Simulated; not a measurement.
# H_O in Li3VO4 (Pmn2_1), charge +1, part 2 of 2

How does the lattice of Li3VO4 (Pmn2_1) respond to H_O at charge +1, and which states lie at the filling edge? The model is a cell of 64 host atoms with 1 O taken out and 1 H put in.

Plane-wave PAW DFT, PBEsol; relaxation and single points of a defect supercell at fixed charge in a uniform background.

So far: Starting point; Relaxing the atoms, PBEsol.

## Step 3: Single point

Level of this step: plane-wave PAW DFT, PBEsol; single point of a charged defect supercell on the structure relaxed with PBEsol.

The relaxed structure is kept and the sampling changed to a 2×2×2 shifted mesh. This run also reports how far each state near the gap is spread.

The sampling is now a 2×2×2 shifted mesh.

Input file qp1.point/input.yaml:

```yaml
crystal:
  checkpoint: "../qp1.relax.run"
  host: checkpoint
total_charge: 1
basis:
  ecutwfc: 420
  xc_grid: 2
hamiltonian:
  xc: pbesol
kpoints:
  mp_grid: { grid: [2, 2, 2], shift: [0.5, 0.5, 0.5] }
scf:
  occupations: { method: fermi_dirac, width: 0.01 }
  max_iter: 80
output:
  forces: true
  eigenvalues: true
  charged_corrections:
    epsilon: [3.25, 3.13, 3.33]
    static_epsilon: [6.65, 6.29, 7.7]
    defect_position: [0.645313, 0.667659, 0.702467]
  eigenstates: { localisation: true }
  populations: true
  band_densities: [{ bands: [v1, v1] }, { bands: [c1, c1] }]
  write_density: true
  write_potential: true
  volumetric_format: npy
checkpoint:
  read: "../qp1.relax.run"
  write: "../qp1.point.run"
  compress: false
  write_wavefunctions: false
  write_every: 100000
```

Launch:

```console
> dft run input.yaml --threads 4 --pin off --max-ram 7536MiB --backend cpu --events-out ev --progress --plain --runs-dir out
```

Numbers of over 12 decimals in the logs are rounded to 6 here.

Log:

```text
[...]
crystal.checkpoint: the structure is that of <dir>, a `relax` run, at its step 8: its result, under pbesol at a charge of 1 e; 64 atoms read, 0 with a starting moment; crystal.structure_sha256 for this input is
[...]
Crystal: 64 atoms, lattice volume = 670.475 Å³
Basis set: ecut = 420 eV, 13091 PW (Γ), exchange–correlation on 144×144×144 points (8 copies of the dense FFT grid, shifted against one another)
Bands: 245, of which v1, the nominal top of the filled ones, is band 181 counted from 1 (180 counted from 0)
Symmetry: 1 space group operations
[...]
k-points: 4 of 8 (time reversal used)
[...]
Stability of the state it starts from, as read at its close in the unpolarized treatment: not read negative (Ritz values of 1 − χ₀K, real part plus size of imaginary part, from 1.2 to 1.5, by its mixing steps under no symmetry)
[...]
iter 1 solved again at ethr=2.34e-7 eV; its pass at ethr=3.10e-3 eV (dr2=8.48e-4 eV) is discarded
[...]
SCF iter   7: F=-45432.053039 eV  HF=-45432.053039 eV  |F-HF|=4.87e-8  |Δ(HF+E_count)|=  4.58e-10  Δρ=3.35e-6  dr2=8.25e-8  ethr=2.76e-11  ⟨swp⟩=5.0  Hψ=4648  notcnv=0
SCF 1 converged in 7 iterations: F = -45432.053039 eV  dr2 = 8.25e-8
[...]
SCF converged after 7 iterations
Free energy (F): -45432.053039 eV
[...]
Internal energy: -45432.053039 eV  (E = F + TS)
E sigma→0 (E₀):  -45432.053039 eV
Fermi energy:    4.631819 eV
[...]
--- Forces (eV/Å), atoms counted from 1 ---
  atom   1  Li     0.00201872     0.00196552    -0.00152874
  atom   2  Li     0.00365896     0.00076389     0.00198538
  [... 7 atoms left out ...]
  atom  10  Li     0.00225345    -0.00242761    -0.00083270
  [... 2 atoms left out ...]
  atom  13  Li     0.00041752    -0.00128401     0.01010741
  [... 2 atoms left out ...]
  atom  16  Li     0.00098740     0.00118250     0.00122597
  [... 7 atoms left out ...]
  atom  24  Li     0.00092166     0.00496236     0.00034524
  [... 7 atoms left out ...]
  atom  32  V     -0.00848461     0.00400629    -0.01633959
  [... 14 atoms left out ...]
  atom  47  O     -0.00123963     0.00160593     0.00191906
  [... 4 atoms left out ...]
  atom  52  H      0.00074189     0.00067240    -0.00177208
  [... 3 atoms left out ...]
  atom  56  O      0.00387957    -0.00214704     0.00103418
  [... 4 atoms left out ...]
  atom  61  O      0.01237888    -0.00664156     0.01435359
  [... 2 atoms left out ...]
  atom  64  O     -0.00879271     0.00288631     0.01826911
  max |Σ_I F_I| component: 5.66e-5 eV/Å
[...]
F Makov-Payne    = n/a  (the rows are of the electrons' constant alone; dft place-levels tells what screens the charge)
[...]
--- Band table (eV) ---
[...]
[... further k-points left out ...]
--- Löwdin populations: 64 sites ---
  site symbol       q [e]
     0     Li      2.2574
     1     Li      2.2591
  [... 7 atoms left out ...]
     9     Li      2.2592
  [... 2 atoms left out ...]
    12     Li      2.2635
  [... 2 atoms left out ...]
    15     Li      2.2538
  [... 7 atoms left out ...]
    23     Li      2.2549
  [... 7 atoms left out ...]
    31      V     11.7614
  [... 14 atoms left out ...]
    46      O      6.7083
  [... 4 atoms left out ...]
    51      H      1.2974
  [... 3 atoms left out ...]
    55      O      6.7065
  [... 4 atoms left out ...]
    60      O      6.7026
  [... 2 atoms left out ...]
    63      O      6.8193
  spilling = 0.005956 (of n_electrons = 362.000000)
--- Band densities, each state counted as filled ---
  window                                       electrons  max residual (eV)  cut levels
  bands: [v1, v1]                               2.000000            3.8e-10           0
  bands: [c1, c1]                               2.000000             3.8e-5           0
```

Run time: 57 s. Hardware: 4 threads of Arm Neoverse V1, shared host; peak memory 3.2 GiB; 3.7 min of CPU time.

The column dr2 measures how far the density is from self-consistency, as an energy; F and HF (Harris–Foulkes) agree once it is small.

Under PBEsol at a 2×2×2 shifted mesh the largest force component on this structure is 0.04 eV/Å.

States next to the filling edge at the first k-point, on the run's own zero (eigenstates.tsv). The participation number counts the atoms that a state is spread over, of 64; bands count from 0.

```csv
spin,band,energy (eV),occupation,participation,largest share on,share
both,175,2.875,2.00,23.4,O54,0.08
both,176,2.884,2.00,26.2,O54,0.09
both,177,2.903,2.00,25.2,O55,0.09
both,178,2.921,2.00,26.7,O48,0.08
both,179,2.934,2.00,23.8,O50,0.08
both,180,2.944,2.00,20.1,O50,0.11
both,181,6.280,0.00,2.3,V32,0.64
both,182,6.324,0.00,2.3,V32,0.63
both,183,7.095,0.00,9.3,V32,0.22
both,184,7.149,0.00,4.5,V29,0.45
both,185,7.161,0.00,4.5,V29,0.45
```

Under PBEsol at the first k-point of a 2×2×2 shifted mesh, the highest filled state is spread over 20 of 64 atoms, and the lowest empty one, 3.34 eV above it, is spread over 2 of 64 atoms.

Löwdin populations of the atoms near the centre, and their excess over far atoms of the same element, which can also hold differences between inequivalent host sites (the log counts sites from 0):

```csv
atom,distance from the centre (Å),electrons,excess
H52,0.09,1.297,-
V32,1.79,11.761,0.090
Li10,2.12,2.259,0.001
Li24,2.18,2.255,-0.003
Li16,2.34,2.254,-0.004
O61,2.74,6.703,-0.106
O47,2.81,6.708,-0.100
O56,2.81,6.707,-0.102
```

Smooth density of the highest filled band in the bc plane at fractional x = 0.645, through the centre, with atoms of Li and V and O and H within 0.45 Å of it.

Ten steps, logarithmic in the rise over the least value, from '0' (0.00 Å⁻³) to '9' (0.13 Å⁻³), each cell a mean:
```
741000002455310001000136899
520000001222100000000024546
200000000010000000000011012
001111000000000000000000000
013432100000000000000000000
024553100000000000000000000
013443100000000000000000000
000222000000000000000000000
000010000000000000000000000
000000000000000000000001110
000000000000000000000012330
000011000001100000000014541
000000000001200000000013431
000000000000000000000011210
000000000000000000000000000
000112100000000012210000000
001344310000000135421000010
003687300000000257531011110
013798410000000256420011100
112599520000000012100011101
102576410001000000000000001
001233200233100000000000110
210010002465200000000012432
631000012576420000000025787
```
Columns run along b (9.6 Å), rows up along c (9.6 Å). Atoms in or near the plane, at fractional coordinates: Li at (0.25, 0.84), Li at (0.76, 0.33), Li at (0.25, 0.41), Li at (0.76, 0.94), V at (0.00, 0.59), V at (0.50, 0.09), V at (0.00, 0.17), V at (0.49, 0.66), O at (0.45, 0.48), O at (0.94, 0.98), O at (0.17, 0.20), H at (0.66, 0.70).

Smooth density of the lowest empty band in the bc plane at fractional x = 0.645, through the centre, with atoms of Li and V and O and H within 0.45 Å of it.

Ten steps, logarithmic in the rise over the least value, from '_' (0.0 Å⁻³) to '@' (1.4 Å⁻³), each cell a mean:
```
______________________________________________________
______________________________________________________
______________________________________________________
______________________________________________________
____________________________......____________________
__________________________::==--::..__________________
____________________..==++**##++::____________________
____________________--##@@@@@@--______________________
____________________--**@@@@##==::..__________________
______________________..====++==::..__________________
____________________________::....____________________
____________________::==--..__________________________
__________________..--======..________________________
____________________....--::..________________________
______________________________________________________
______________________________________________________
______________________________________________________
______________________________________________________
______________________________________________________
______________________________________________________
______________________________________________________
______________________________________________________
______________________________________________________
______________________________________________________
```
Columns run along b (9.6 Å), rows up along c (9.6 Å). Atoms in or near the plane, at fractional coordinates: Li at (0.25, 0.84), Li at (0.76, 0.33), Li at (0.25, 0.41), Li at (0.76, 0.94), V at (0.00, 0.59), V at (0.50, 0.09), V at (0.00, 0.17), V at (0.49, 0.66), O at (0.45, 0.48), O at (0.94, 0.98), O at (0.17, 0.20), H at (0.66, 0.70).

Electrostatic potential energy in the bc plane at fractional x = 0.645, through the centre, with atoms of Li and V and O and H within 0.45 Å of it. With pseudopotentials it is smooth inside the atoms' cores, unlike the true potential.

Ten even steps from '_' (-29 eV) to '@' (9 eV), each cell a mean:
```
++@@@@@@@@@@@@@@@@%%****%%@@@@@@@@@@%%++--++%%##..____
%%@@@@@@@@@@%%####%%@@@@@@@@@@@@@@@@##::__--##%%==..--
@@@@@@@@@@@@**====##@@@@@@@@@@@@@@@@##==--++%%@@@@@@@@
@@@@@@@@@@%%**--==##@@@@@@@@@@@@@@@@%%%%##%%@@@@@@@@@@
@@@@@@%%##%%%%####%%@@@@@@@@@@@@@@@@@@@@@@@@@@@@@@@@@@
@@@@##::--##@@@@@@@@@@%%##****%%%%%%%%@@@@@@@@@@@@@@@@
%%##++::==%%@@@@@@@@%%++::....++##--::##@@@@@@@@@@@@%%
--::--++%%@@@@@@@@@@##..__..__::**::--%%@@@@@@@@@@%%**
______++%%@@@@@@@@%%**____..__--##%%%%@@@@@@@@@@@@##--
____..++%%@@@@@@@@%%##::____::**%%@@@@@@@@@@@@@@%%**::
::::==%%@@@@@@@@@@@@%%++::==##%%@@@@@@@@@@@@@@%%==----
####%%@@@@@@@@@@@@@@**____..##@@@@@@@@@@@@@@@@++..::**
@@@@@@@@@@%%****%%%%==____..##@@@@@@@@@@@@@@@@##**##@@
@@@@@@@@%%==..--**%%##::::**@@@@@@@@@@@@%%##%%@@@@@@@@
@@@@@@@@%%--..--##@@@@@@@@@@@@@@@@@@@@%%**==++%%@@@@@@
@@@@@@@@%%**++##%%@@@@@@@@@@@@@@@@@@@@%%++--++%%@@@@@@
@@@@@@@@@@%%%%@@@@@@@@@@@@@@@@@@%%##%%%%##**%%@@@@@@@@
**##%%##----##@@@@@@@@@@@@@@@@%%==::++@@@@@@@@@@@@%%**
__::++..____==@@@@@@@@@@@@%%####::::**@@@@@@@@@@%%==..
..__--..____**@@@@@@@@@@##==::::==##@@@@@@@@@@%%++__..
..__++**++**@@@@@@@@@@%%++..____::##@@@@@@@@@@%%==__..
..==%%@@@@@@@@@@@@@@@@##==______--##@@@@@@@@@@%%**::__
**%%@@@@@@@@@@@@@@@@++----::..--**%%@@@@@@@@@@@@%%==--
==@@@@@@@@@@@@@@@@%%::..++####%%%%@@@@%%%%%%@@%%--____
```
Columns run along b (9.6 Å; values clipped at the 3rd and 97th percentile), rows up along c (9.6 Å). Atoms in or near the plane, at fractional coordinates: Li at (0.25, 0.84), Li at (0.76, 0.33), Li at (0.25, 0.41), Li at (0.76, 0.94), V at (0.00, 0.59), V at (0.50, 0.09), V at (0.00, 0.17), V at (0.49, 0.66), O at (0.45, 0.48), O at (0.94, 0.98), O at (0.17, 0.20), H at (0.66, 0.70).

From the caveats of place-levels on the PBEsol run of this state at a 2×2×2 shifted mesh, each cut to its opening words:

- charge +1: it parts from the run at its places by a charge that spreads by about 1.7 Å along one vector (1.3 Å or more is wide), by its potential at epsilon [3.25, 3.13, [...]

## Step 4: Outcome

| Property | Result |
| --- | --- |
| charge | +1 |
| total moment | none, the run has no spin polarisation |
| energy gained in the first finished relaxation of this state as set up | 1.70 eV, from the randomly displaced start |
| largest displacement from the ideal sites | 0.37 Å |
| neighbours of H52 | V 1.70, Li 2.16, Li 2.23, Li 2.37, O 2.67, O 2.73, O 2.74 Å |
| move of H52 off its site | 0.09 Å |
| highest filled state at the first k-point | spread over 20 of 64 atoms |
| lowest empty state at the first k-point | 3.34 eV above it, spread over 2 of 64 atoms |

In words: At charge +1 the cell relaxes by 1.70 eV from its start (a figure that depends in part on that start) in its first finished relaxation; after the last one (PBEsol) atoms stand up to 0.37 Å from the ideal sites; at the first k-point the highest filled state is spread over 20 of 64 atoms and the lowest empty one lies 3.34 eV above it. place-levels (PBEsol) holds charge +1 at 0 μB, and puts (+2/+1) at 0.00 eV (with band filling) and (+1/0) at 3.19 eV above the valence top, with a gap of 4.05 eV. The energy fell by 1.704 eV from the randomly displaced start; against the sites as typed, Li16 ends farthest off, by 0.37 Å, once the mean shift is taken out. Against a neutral run at the same places, place-levels reads the difference in charge as wide (1.66 Å where it is widest against the cell, wide from 1.26 Å); the carrier so read can be that of either run. Keep in mind: PBEsol makes the gap too small and tends to spread out bound carriers.

[Logs are printed without paths, hosts, clocks, repeated set-up lines and the standing remarks that a program may print on its own settings, such as how far it seeks lower states.]

[Hosts, paths, dates, database ids (printed as entryN), source tags and the programs' standing remarks are cut or masked in the printed files.]

[A defect's name tells the site on which it was built; relaxed atoms can leave that site.]

[For some hosts the program warned that the k-mesh of the response run may be too coarse for force constants and the static dielectric constant; such warnings are not shown here.]
